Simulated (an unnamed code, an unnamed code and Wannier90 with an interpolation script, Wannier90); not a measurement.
Rows from a G0W0 calculation on MgF2 (Sellaite) (unnamed code; G0W0 on PBE, plane waves, PAW; 4×4×6 mesh, 272 empty bands, screening to 150 eV), in eV. Spin-orbit coupling is left out.

```
row      Σx     Σc     Vxc     Z
  A   -7.49  -3.13  -12.10  0.89
  B   -5.71  -3.50  -10.84  0.89
  C  -32.04   5.11  -24.23  0.82
  D  -32.47   5.35  -24.42  0.82
  E  -32.28   5.23  -24.37  0.82
  F  -31.40   5.16  -23.43  0.82
```

Question: Which rows are filled states and which are empty ones, and how can one tell?

Filled: C, D, E and F. Empty: A and B. The sign of Σc tells: for a filled state bare exchange, which holds its interaction with itself, lies below Vxc (Σx − Vxc is -7.8 eV or lower here) and screening gives part back as a positive Σc. For an empty state Σx lies above Vxc (+4.6 eV or more) and the Coulomb hole leaves Σc negative.

Run time: 4.3 min on 8 threads of Arm Neoverse V1, shared host (unnamed code, G0W0, PBE, MgF2, 6 atoms, k-mesh 4×4×6, cutoff 420 eV, 272 empty bands, screening cutoff 150 eV, contour deformation).

[Paths, hosts, dates, memory and timing lines, banners, echoed tables and standing remarks are left out of the program output.]

[Logs are printed without paths, hosts, clocks, repeated set-up lines and the standing remarks that a program may print on its own settings, such as how far it seeks lower states.]

[Runs of the session that timed out or met a known fault of the program may be left out.]

[Hosts, paths, dates, database ids (printed as entryN), source tags and the programs' standing remarks are cut or masked in the printed files.]
